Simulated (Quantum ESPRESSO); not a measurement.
**BaFeO3: energy against a fixed spin moment**

Wanted: E(M) for BaFeO3 from a parallel start.

Program: Quantum ESPRESSO 7.5. Level of theory: PBE with U = 4.5 eV on Fe d (ortho-atomic projectors); plane waves with GBRV 1.5 PBE potentials, no spin-orbit coupling. Results are calculated unless marked as measured.

The database entry behind the starting cell differs from later determinations by our own check (an axis about 1.3 % long against later determinations), so it need not match the best structure at ambient conditions.

## Step 1: Starting point

Symmetry: Pm-3m, No. 221, cubic system. Conventional cell: a = 4.020 Å, b = 4.020 Å, c = 4.020 Å, α = 90.00°, β = 90.00°, γ = 90.00°. Ba has 12 O at 2.84 Å nearest. Nearest to Fe lie 6 O at 2.01 Å. Nearest to O lie 2 Fe at 2.01 Å and 4 Ba at 2.84 Å. Farther neighbours and most contacts between anions are not listed.

The cell comes from the Crystallography Open Database.

## Step 2: No moment imposed

File pw.in:

```
&CONTROL
  calculation = 'scf'
  prefix = 'pwscf'
  outdir = './tmp'
  pseudo_dir = './pseudo'
  disk_io = 'nowf'
  tprnfor = .true.
  tstress = .true.
/
&SYSTEM
  ibrav = 0
  celldm(1) = 8
  nat = 5
  ntyp = 3
  ecutwfc = 40
  ecutrho = 280
  nbnd = 33
  occupations = 'smearing'
  smearing = 'fd'
  degauss = 0.00734986
  nspin = 2
  starting_magnetization(1) = 0
  starting_magnetization(2) = 0.25
  starting_magnetization(3) = 0
/
&ELECTRONS
  conv_thr = 1d-08
  electron_maxstep = 150
  mixing_beta = 0.3
/
ATOMIC_SPECIES
Ba    137.3270 ba_pbe_v1.uspp.F.UPF
Fe     55.8450 fe_pbe_v1.5.uspp.F.UPF
O      15.9990 o_pbe_v1.2.uspp.F.UPF
CELL_PARAMETERS alat
   0.9495873776244    0.0000000000000    0.0000000000000
   0.0000000000000    0.9495873776244    0.0000000000000
   0.0000000000000    0.0000000000000    0.9495873776244
ATOMIC_POSITIONS crystal
Ba      0.0000000000    0.0000000000    0.0000000000
Fe      0.5000000000    0.5000000000    0.5000000000
O       0.5000000000    0.5000000000    0.0000000000
O       0.0000000000    0.5000000000    0.5000000000
O       0.5000000000    0.0000000000    0.5000000000
K_POINTS automatic
6 6 6 0 0 0
HUBBARD {ortho-atomic}
U Fe-3d 4.5000
```

Run with:

```console
$ OMP_NUM_THREADS=1 mpirun -n 2 pw.x -nk 2 -in pw.in > pw.out
```

The log of the run:

```text
Program PWSCF v.7.5 starts

     Message from routine setup:
     using ibrav=0 with symmetry is DISCOURAGED, use correct ibrav instead

     K-points division:     npool     =       2
     Subspace diagonalization in iterative solution of the eigenvalue problem:

     G-vector sticks info
     --------------------
     sticks:   dense  smooth     PW     G-vecs:    dense   smooth      PW
     Sum        1289     741    225                34697    14939    2553

     Using Slab Decomposition

     bravais-lattice index     =            0
     lattice parameter (alat)  =       8.0000  a.u.
     unit-cell volume          =     438.4043 (a.u.)^3
     number of atoms/cell      =            5
     number of atomic types    =            3
     number of electrons       =        44.00
     number of Kohn-Sham states=           33
     kinetic-energy cutoff     =      40.0000  Ry
     charge density cutoff     =     280.0000  Ry
     scf convergence threshold =      1.0E-08
     mixing beta               =       0.3000
     number of iterations used =            8  plain     mixing
     Exchange-correlation= SLA  PW   PBE  PBE
                           (   1   4   3   4   0   0   0)
     Hubbard projectors: ortho-atomic
     Hubbard parameters of DFT+U (Dudarev formulation) in eV:
     U(Fe-3d) =  4.5000

     Internal variables: lda_plus_u =T, lda_plus_u_kind = 0

     Internal variables: orbital_resolved =F, hub_pot_fix =F, apply_U = F

     celldm(1)=   8.000000  celldm(2)=   0.000000  celldm(3)=   0.000000
     celldm(4)=   0.000000  celldm(5)=   0.000000  celldm(6)=   0.000000

     crystal axes: (cart. coord. in units of alat)
               a(1) = (   0.949587   0.000000   0.000000 )
               a(2) = (   0.000000   0.949587   0.000000 )
               a(3) = (   0.000000   0.000000   0.949587 )

     reciprocal axes: (cart. coord. in units 2 pi/alat)
               b(1) = (  1.053089  0.000000  0.000000 )
               b(2) = (  0.000000  1.053089  0.000000 )
               b(3) = (  0.000000  0.000000  1.053089 )

     PseudoPot. # 1 for Ba read from file:
     ba_pbe_v1.uspp.F.UPF
     Pseudo is Ultrasoft + core correction, Zval = 10.0
     Generated by new atomic code, or converted to UPF format
     Using radial grid of  907 points,  7 beta functions with:
                l(1) =   0
                l(2) =   0
                l(3) =   1
                l(4) =   1
                l(5) =   2
                l(6) =   2
                l(7) =   3
     Q(r) pseudized with  6 coefficients,  rinner =    1.700   1.700   1.700
                                                       1.700   1.700   1.700
                                                       1.700

     PseudoPot. # 2 for Fe read from file:
     fe_pbe_v1.5.uspp.F.UPF
     Pseudo is Ultrasoft + core correction, Zval = 16.0
     Generated by new atomic code, or converted to UPF format
     Using radial grid of  861 points,  6 beta functions with:
                l(1) =   0
                l(2) =   0
                l(3) =   1
                l(4) =   1
                l(5) =   2
                l(6) =   2
     Q(r) pseudized with  8 coefficients,  rinner =    1.000   1.000   1.000
                                                       1.000   1.000

     PseudoPot. # 3 for O  read from file:
     o_pbe_v1.2.uspp.F.UPF
     Pseudo is Ultrasoft + core correction, Zval =  6.0
     Generated by new atomic code, or converted to UPF format
     Using radial grid of  737 points,  5 beta functions with:
                l(1) =   0
                l(2) =   0
                l(3) =   1
                l(4) =   1
                l(5) =   2
     Q(r) pseudized with  8 coefficients,  rinner =    0.900   0.900   0.900
                                                       0.900   0.900

     atomic species   valence    mass     pseudopotential
     Ba               10.00   137.32700     Ba( 1.00)
     Fe               16.00    55.84500     Fe( 1.00)
     O                 6.00    15.99900     O ( 1.00)

     Starting magnetic structure
     atomic species   magnetization
     Ba              0.000
     Fe              0.250
     O               0.000

     48 Sym. Ops., with inversion, found

   Cartesian axes

     site n.     atom                  positions (alat units)
         1        Ba     tau(   1) = (   0.0000000   0.0000000   0.0000000  )
         2        Fe     tau(   2) = (   0.4747937   0.4747937   0.4747937  )
         3        O      tau(   3) = (   0.4747937   0.4747937   0.0000000  )
         4        O      tau(   4) = (   0.0000000   0.4747937   0.4747937  )
         5        O      tau(   5) = (   0.4747937   0.0000000   0.4747937  )

     number of k points=    20  Fermi-Dirac smearing, width (Ry)=  0.0073
                       cart. coord. in units 2pi/alat
        k(    1) = (   0.0000000   0.0000000   0.0000000), wk =   0.0046296
        k(    2) = (   0.0000000   0.0000000   0.1755148), wk =   0.0277778
        k(    3) = (   0.0000000   0.0000000   0.3510297), wk =   0.0277778
        k(    4) = (   0.0000000   0.0000000  -0.5265445), wk =   0.0138889
        k(    5) = (   0.0000000   0.1755148   0.1755148), wk =   0.0555556
        [... 15 further k-points ...]

     Dense  grid:    34697 G-vectors     FFT dimensions: (  45,  45,  45)

     Smooth grid:    14939 G-vectors     FFT dimensions: (  32,  32,  32)

     Check: negative core charge=   -0.000019
     Generating pointlists ...
     new r_m :   0.2770 (alat units)  2.2158 (a.u.) for type    1
     new r_m :   0.1959 (alat units)  1.5668 (a.u.) for type    2
     new r_m :   0.1959 (alat units)  1.5668 (a.u.) for type    3

     Initial potential from superposition of free atoms

     starting charge      42.9850, renormalised to      44.0000

     negative rho (up, down):  4.825E-02 4.827E-02

     STARTING HUBBARD OCCUPATIONS:

     =================== HUBBARD OCCUPATIONS ===================
     ------------------------ ATOM    2 ------------------------
     Tr[ns(  2)] (up, down, total) =   5.00000  0.00000  5.00000
     Atomic magnetic moment for atom   2 =   5.00000
     [... lines left out ...]
     Number of occupied Hubbard levels =    5.0000

     Atomic wfc used for Hubbard projectors are orthogonalized

     Starting wfcs are   38 randomized atomic wfcs

     Self-consistent Calculation

     iteration #  1     ecut=    40.00 Ry     beta= 0.30
     Davidson diagonalization with overlap
     ethr =  1.00E-02,  avg # of iterations =  5.3

     =================== HUBBARD OCCUPATIONS ===================
     ------------------------ ATOM    2 ------------------------
     Tr[ns(  2)] (up, down, total) =   4.55732  0.34706  4.90438
     Atomic magnetic moment for atom   2 =   4.21026
     [... lines left out ...]
     Number of occupied Hubbard levels =    4.9044

     negative rho (up, down):  4.668E-02 4.669E-02

     total energy              =    -417.25638350 Ry
     estimated scf accuracy    <       1.26474906 Ry

     total magnetization       =     4.00 Bohr mag/cell
     absolute magnetization    =     4.51 Bohr mag/cell

     iteration #  2     ecut=    40.00 Ry     beta= 0.30
     Davidson diagonalization with overlap
     ethr =  2.87E-03,  avg # of iterations =  1.9

     negative rho (up, down):  4.612E-02 4.613E-02

     total energy              =    -417.34832582 Ry
     estimated scf accuracy    <       1.68479780 Ry

     total magnetization       =     3.78 Bohr mag/cell
     absolute magnetization    =     3.79 Bohr mag/cell

     iteration #  3     ecut=    40.00 Ry     beta= 0.30
     Davidson diagonalization with overlap
     ethr =  2.87E-03,  avg # of iterations =  1.4

     negative rho (up, down):  4.502E-02 4.505E-02

     total energy              =    -417.58948108 Ry
     estimated scf accuracy    <       0.13647436 Ry

     total magnetization       =     4.03 Bohr mag/cell
     absolute magnetization    =     4.42 Bohr mag/cell

     [... further iterations left out ...]

     iteration # 11     ecut=    40.00 Ry     beta= 0.30
     Davidson diagonalization with overlap
     ethr =  7.10E-09,  avg # of iterations =  2.0

     negative rho (up, down):  4.326E-02 4.331E-02

     total energy              =    -417.60993286 Ry
     estimated scf accuracy    <       0.00000450 Ry

     total magnetization       =     4.27 Bohr mag/cell
     absolute magnetization    =     4.49 Bohr mag/cell

     iteration # 12     ecut=    40.00 Ry     beta= 0.30
     Davidson diagonalization with overlap
     ethr =  7.10E-09,  avg # of iterations =  1.5

     negative rho (up, down):  4.326E-02 4.330E-02

     total energy              =    -417.60993331 Ry
     estimated scf accuracy    <       0.00000020 Ry

     total magnetization       =     4.26 Bohr mag/cell
     absolute magnetization    =     4.49 Bohr mag/cell

     iteration # 13     ecut=    40.00 Ry     beta= 0.30
     Davidson diagonalization with overlap
     ethr =  4.64E-10,  avg # of iterations =  1.5

     negative rho (up, down):  4.326E-02 4.330E-02

     total energy              =    -417.60993334 Ry
     estimated scf accuracy    <       0.00000002 Ry

     total magnetization       =     4.26 Bohr mag/cell
     absolute magnetization    =     4.49 Bohr mag/cell

     iteration # 14     ecut=    40.00 Ry     beta= 0.30
     Davidson diagonalization with overlap
     ethr =  4.02E-11,  avg # of iterations =  1.7

     negative rho (up, down):  4.326E-02 4.330E-02

     Magnetic moment per site  (integrated on atomic sphere of radius R)
     atom   1 (R=0.277)  charge=  6.8968  magn=  0.0048
     atom   2 (R=0.196)  charge= 12.9866  magn=  3.7224
     atom   3 (R=0.196)  charge=  5.4433  magn=  0.0688
     atom   4 (R=0.196)  charge=  5.4433  magn=  0.0688
     atom   5 (R=0.196)  charge=  5.4433  magn=  0.0688

     End of self-consistent calculation

     =================== HUBBARD OCCUPATIONS ===================
     ------------------------ ATOM    2 ------------------------
     Tr[ns(  2)] (up, down, total) =   4.84052  0.86251  5.70303
     Atomic magnetic moment for atom   2 =   3.97801
     [... lines left out ...]
     Number of occupied Hubbard levels =    5.7030

     [... lines left out ...]
     the Fermi energy is     9.9063 ev

!    total energy              =    -417.60993336 Ry
     estimated scf accuracy    <          1.2E-09 Ry
     smearing contrib. (-TS)   =      -0.00502484 Ry
     internal energy E=F+TS    =    -417.60490851 Ry

     The total energy is F=E-TS. E is the sum of the following terms:
     one-electron contribution =    -209.42376281 Ry
     hartree contribution      =     129.08534795 Ry
     xc contribution           =     -78.88457396 Ry
     ewald contribution        =    -258.52214828 Ry
     Hubbard energy            =       0.14022858 Ry

     total magnetization       =     4.26 Bohr mag/cell
     absolute magnetization    =     4.49 Bohr mag/cell

     convergence has been achieved in  14 iterations

     negative rho (up, down):  4.326E-02 4.330E-02

     Forces acting on atoms (cartesian axes, Ry/au):

     atom    1 type  1   force =     0.00000000    0.00000000    0.00000000
     atom    2 type  2   force =     0.00000000    0.00000000    0.00000000
     atom    3 type  3   force =     0.00000000    0.00000000    0.00000000
     atom    4 type  3   force =     0.00000000    0.00000000    0.00000000
     atom    5 type  3   force =     0.00000000    0.00000000    0.00000000

     Total force =     0.000000     Total SCF correction =     0.000000

     Computing stress (Cartesian axis) and pressure

     negative rho (up, down):  4.326E-02 4.330E-02
          total   stress  (Ry/bohr**3)                   (kbar)     P=        7.39
   0.00005021   0.00000000   0.00000000            7.39        0.00        0.00
   0.00000000   0.00005021   0.00000000            0.00        7.39        0.00
   0.00000000   0.00000000   0.00005021            0.00        0.00        7.39

=------------------------------------------------------------------------------=
   JOB DONE.
=------------------------------------------------------------------------------=
```

It took 70 s on 2 MPI ranks of Arm Neoverse N1, shared host; peak memory 0.43 GiB; 2.3 min of CPU time.

Spin moment in the atom's sphere by atom:

| atom | spin moment in the atom's sphere (μB) |
| --- | --- |
| Ba1 | 0.00 |
| Fe2 | 3.72 |
| O3 | 0.07 |
| O4 | 0.07 |
| O5 | 0.07 |

Numbers from this step:

```
smearing term TS       : 0.06837 eV
pressure               : 0.7387 GPa
magnetization          : 4.264 μB
absolute magnetization : 4.491 μB
final state            : ferromagnetic
```

## Step 3: Moment fixed at 0 μB

The two spin channels are filled to separate Fermi energies, so that the total moment meets the target. Half of the up one less the down one is the slope dE/dM.

Changes to pw.in since step 2:

```diff
@@ -16,3 +16,3 @@
   ecutrho = 280
-  nbnd = 33
+  nbnd = 34
   occupations = 'smearing'
@@ -22,4 +22,5 @@
   starting_magnetization(1) = 0
-  starting_magnetization(2) = 0.25
+  starting_magnetization(2) = 0.0125
   starting_magnetization(3) = 0
+  tot_magnetization = 0
 /
```

The log of the run:

```text
     [... lines left out ...]
Program PWSCF v.7.5 starts
     [... lines left out ...]
     number of atoms/cell      =            5
     [... lines left out ...]
     number of electrons       =        44.00 (up:  22.00, down:  22.00)
     number of Kohn-Sham states=           34
     kinetic-energy cutoff     =      40.0000  Ry
     charge density cutoff     =     280.0000  Ry
     scf convergence threshold =      1.0E-08
     [... lines left out ...]
     48 Sym. Ops., with inversion, found
     [... lines left out ...]
     number of k points=    20  Fermi-Dirac smearing, width (Ry)=  0.0073
     [... lines left out ...]
     iteration # 20     ecut=    40.00 Ry     beta= 0.30
     [... lines left out ...]
     Magnetic moment per site  (integrated on atomic sphere of radius R)
     atom   1 (R=0.277)  charge=  6.8740  magn= -0.0000
     atom   2 (R=0.196)  charge= 13.1391  magn=  0.0070
     atom   3 (R=0.196)  charge=  5.4025  magn= -0.0023
     atom   4 (R=0.196)  charge=  5.4025  magn= -0.0023
     atom   5 (R=0.196)  charge=  5.4025  magn= -0.0023
     [... lines left out ...]
     Tr[ns(  2)] (up, down, total) =   3.07281  3.06523  6.13804
     [... lines left out ...]
     the spin up/dw Fermi energies are     9.6052    9.6099 ev
!    total energy              =    -417.40114036 Ry
     estimated scf accuracy    <          7.5E-09 Ry
     smearing contrib. (-TS)   =      -0.01926447 Ry
     [... lines left out ...]
     total magnetization       =     0.00 Bohr mag/cell
     absolute magnetization    =     0.02 Bohr mag/cell
     convergence has been achieved in  20 iterations
     [... lines left out ...]
     Total force =     0.000000     Total SCF correction =     0.000000
     [... lines left out ...]
          total   stress  (Ry/bohr**3)                   (kbar)     P=      -82.33
     [... lines left out ...]
```

It took 96 s on 2 MPI ranks; peak memory 0.43 GiB; 3.2 min of CPU time.

This step gave:

| Property | Result |
| --- | --- |
| magnetization | 0 μB |
| absolute magnetization | 0.015 μB |
| half the difference of the two Fermi energies | -2.3 meV |
| largest moment | 0.007014 μB |

(Continued in part 2 of 2.)

[Logs and program files are shortened in this print: banners, set-up blocks, solver, clock and traceback lines can be left out without a mark of their own.]

[Logs are printed without paths, hosts, clocks, repeated set-up lines and the standing remarks that a program may print on its own settings, such as how far it seeks lower states.]

[Hosts, paths, dates, database ids (printed as entryN), source tags and the programs' standing remarks are cut or masked in the printed files.]

[Where a cell is said to come from a database of computed structures, the database is the Materials Project.]
